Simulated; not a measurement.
# LiMnPO4 (Lithiophilite): exchange against the Hubbard U, a fit and a prediction

One exchange coupling of LiMnPO4 (Lithiophilite) was computed for several values of U. Fit a simple law to all rows but one, and predict the row left out.

Method: PBEsol with U = 4 eV on Mn d; plane-wave spin-polarised DFT, collinear, default PAW files, exchange couplings from one run's states.

In doubt: couplings from runs with rigid moments are approximate, which bears on exchange couplings and what follows from them; warnings of the run leave room for a lower electronic state (in some of the runs), so energies may not be the lowest and differences between runs may mislead.

## (1) The starting structure

The structure is orthorhombic, space group Pnma (No. 62). The conventional cell has a = 10.460 Å, b = 6.100 Å, c = 4.744 Å, α = 90.00°, β = 90.00°, γ = 90.00°. Nearest to Li lie 6 O at 2.11 to 2.22 Å. Nearest to Mn lie 6 O at 2.13 to 2.28 Å. Nearest to P lie 4 O at 1.53 to 1.55 Å. Nearest to O lie 1 P at 1.54 Å and 2 Li at 2.22 Å and 1 Mn at 2.24 Å. Nearest to O lie 1 P at 1.53 Å and 2 Li at 2.11 Å and 1 Mn at 2.14 Å. Nearest to O lie 1 P at 1.55 Å and 2 Mn at 2.13 to 2.28 Å and 1 Li at 2.16 Å. Farther neighbours and most contacts between anions are not listed.

## (2) The reference run

input.yaml reads:

```yaml
crystal:
  lattice:
    - [10.46, 0.0, 0.0]
    - [0.0, 6.1, 0.0]
    - [0.0, 0.0, 4.744]
  atoms:
    - { symbol: Li, position: [0.0, 0.0, 0.0] }
    - { symbol: Li, position: [0.5, 0.0, 0.5] }
    - { symbol: Li, position: [0.0, 0.5, 0.0] }
    - { symbol: Li, position: [0.5, 0.5, 0.5] }
    - { symbol: Mn, position: [0.7183, 0.25, 0.9719], spin: 4.2 }
    - { symbol: Mn, position: [0.7817, 0.75, 0.4719], spin: -4.2 }
    - { symbol: Mn, position: [0.2817, 0.75, 0.0281], spin: -4.2 }
    - { symbol: Mn, position: [0.2183, 0.25, 0.5281], spin: 4.2 }
    - { symbol: P, position: [0.9077, 0.25, 0.4081] }
    - { symbol: P, position: [0.5923, 0.75, 0.9081] }
    - { symbol: P, position: [0.0923, 0.75, 0.5919] }
    - { symbol: P, position: [0.4077, 0.25, 0.0919] }
    - { symbol: O, position: [0.9032, 0.25, 0.7336] }
    - { symbol: O, position: [0.5968, 0.75, 0.2336] }
    - { symbol: O, position: [0.0968, 0.75, 0.2664] }
    - { symbol: O, position: [0.4032, 0.25, 0.7664] }
    - { symbol: O, position: [0.5439, 0.25, 0.2073] }
    - { symbol: O, position: [0.9561, 0.75, 0.7073] }
    - { symbol: O, position: [0.4561, 0.75, 0.7927] }
    - { symbol: O, position: [0.0439, 0.25, 0.2927] }
    - { symbol: O, position: [0.8391, 0.0492, 0.2781] }
    - { symbol: O, position: [0.6609, 0.9508, 0.7781] }
    - { symbol: O, position: [0.1609, 0.5492, 0.7219] }
    - { symbol: O, position: [0.3391, 0.4508, 0.2219] }
    - { symbol: O, position: [0.1609, 0.9508, 0.7219] }
    - { symbol: O, position: [0.3391, 0.0492, 0.2219] }
    - { symbol: O, position: [0.8391, 0.4508, 0.2781] }
    - { symbol: O, position: [0.6609, 0.5492, 0.7781] }
magnetization:
  spin_polarized: true
kpoints:
  mp_grid: { grid: [4, 4, 6] }
  band_path:
    path:
      - [0.0, 0.0, 0.0]
      - [0.5, 0.0, 0.0]
      - [0.5, 0.5, 0.0]
      - [0.0, 0.0, 0.0]
      - [0.0, 0.0, 0.5]
      - [0.5, 0.5, 0.5]
      - [0.0, 0.5, 0.0]
    npoints: 11
hamiltonian:
  xc: pbesol
  hubbard:
    sites: [{ species: Mn, l: d, u_eff: 4.0, starting_ns: occupation_matrices }]
    projectors: ortho-atomic
scf:
  occupations: { method: fermi_dirac, width: 0.02 }
  lower_state_search: "off"
output:
  write_bands: true
  eigenstates:
    nscf_kmesh: { grid: [4, 6, 6] }
    top_band: c188
    exchange_couplings: { magnetic: [{ species: Mn }], moments: rigid }
checkpoint:
  read: ground.run
```

Command:

```console
$ dft run input.yaml --threads 32 --pin off --max-ram 92160MiB --backend cuda --events-out ev --progress --plain --runs-dir out --max-vram 78GiB
```

Numbers of over 12 decimals in the logs are rounded to 6 here.

The log of the run:

```text
Warning: checkpoint.read: this deck types DFT+U occupations (hamiltonian.hubbard.sites[].starting_ns) that are not shown to be those of the saved run. The run lays them and its moments on the saved charge alone, without the saved matrices and orbitals. Where it can, it adopts starting moments for atoms that the deck gives none. It can end on another state than the saved one. A deck that types no starting_ns takes the saved state as far as its other differences allow
[...]
k-point 35 ↓: bands = ["-73.3377", "-73.3377", "-68.3164", "-68.3164", "-42.2900", "-42.2900", "-42.1973", "-42.1973", "-42.1818", "-42.1818", "-37.3686", "-37.3686", "-37.2548", "-37.2548", "-37.2452", "-37.2452", "-36.7074", "-36.7074", "-36.7073", "-36.7073", "-14.6833", "-14.6833", "-14.6633", "-14.6633", "-12.2289", "-12.2289", "-12.2185", "-12.2185", "-12.0660", "-12.0660", "-12.0378", "-12.0378", "-12.0334", [...]
Occupation matrices written to <dir>
[key lines of the parts left out:]
SCF converged after 14 iterations
```

It took 21 s on 1 × NVIDIA GB200 with 32 threads of Arm Neoverse V2, shared host; peak memory 3.7 GiB; 4.5 min of CPU time.

The state is antiferromagnetic, the couplings are taken by the formula for rigid moments, and E = −Σ J_ij e_i·e_j over ordered pairs of unit vectors. The series follows the Mn–Mn pairs at 3.92 Å that are the strongest in this run. The other runs read the same saved state with another U_eff and converge it again.

## (3) The series

| U (eV) | J (meV) | mean-field temperature (K) | largest moment (μB) | cheapest rotation on the mesh | gap |
| --- | --- | --- | --- | --- | --- |
| 0 | -4.346 | 135 | 4.11 | not negative | open |
| 2.4 | ? | ? | ? | ? | ? |
| 4 | -1.645 | 52.3 | 4.21 | not negative | open |
| 5.6 | -1.152 | 37.1 | 4.23 | not negative | open |

The cheapest rotation is the lowest energy of a small turn of the moments; a negative one marks a state that is not the lowest by its couplings. Wanted: J at U = 2.4 eV.

## (4) The fit

As a first guess: antiferromagnetic exchange by virtual hops, direct or through an anion, goes as t²/(U + Δ) in its simplest form, with a hopping t and an offset Δ that U does not change. Then 1/|J| is a straight line in U: 1/|J| = a + b U.

| x = U | y = 1/\|J\| | x − x̄ | y − ȳ | fit |
| --- | --- | --- | --- | --- |
| 0 | 0.2301 | -3.20 | -0.339 | 0.2161 |
| 4 | 0.6079 | 0.800 | 0.0392 | 0.6568 |
| 5.6 | 0.8681 | 2.4 | 0.299 | 0.8331 |

With x̄ = 3.200 and ȳ = 0.5687, least squares gives b = Σ(x − x̄)(y − ȳ)/Σ(x − x̄)² = 0.1102 and a = ȳ − b x̄ = 0.2161. At x = 2.4 the line gives y = 0.4805, so J = -2.08 meV.

## (5) Summary of results

| Quantity | Value |
| --- | --- |
| J predicted by the fit | -2.08 meV |
| J of the withheld run | -2.37 meV |
| mean-field temperature of the withheld run | 74.6 K |
| largest moment of the withheld run | 4.18 μB |
| its cheapest rotation and gap | not negative, open |

The fit predicts -2.08 meV, and the withheld run gave -2.37 meV: a miss of 12 %. The line holds the rows used within 8 % of J. No offset Δ is read from this fit.

**Limits.** Couplings at rigid moments can miss size and sign. Temperatures are mean-field values for classical spins, which lie above the model's own transition. Against total energies, these couplings put the other orders at 1.7 meV («antiferro +−+−», self-consistent 1.6), 7.4 meV («ferri +++−», self-consistent 6.1), 12 meV («antiferro ++−−», self-consistent 10) and 16 meV («ferro ++++», self-consistent 13) a magnetic atom above «antiferro +−−+» (free energies at a smearing of 0.02 eV; pairs out to 10.5 Å, the last 1 Å of which moves the sums by up to 6.6e-4 meV; q in fractions of the reciprocal vectors of the smallest cell). The cell is a database entry; whether it is the phase that this substance takes at low temperature was not checked, so the results belong to this structure alone. The program's own search for lower states was off in the run that this rests on.

[Logs and program files are shortened in this print: banners, set-up blocks, solver, clock and traceback lines can be left out without a mark of their own.]

[Logs are printed without paths, hosts, clocks, repeated set-up lines and the standing remarks that a program may print on its own settings, such as how far it seeks lower states.]

[Hosts, paths, dates, database ids (printed as entryN), source tags and the programs' standing remarks are cut or masked in the printed files.]

[Where a cell is said to come from a database of computed structures, the database is the Materials Project.]
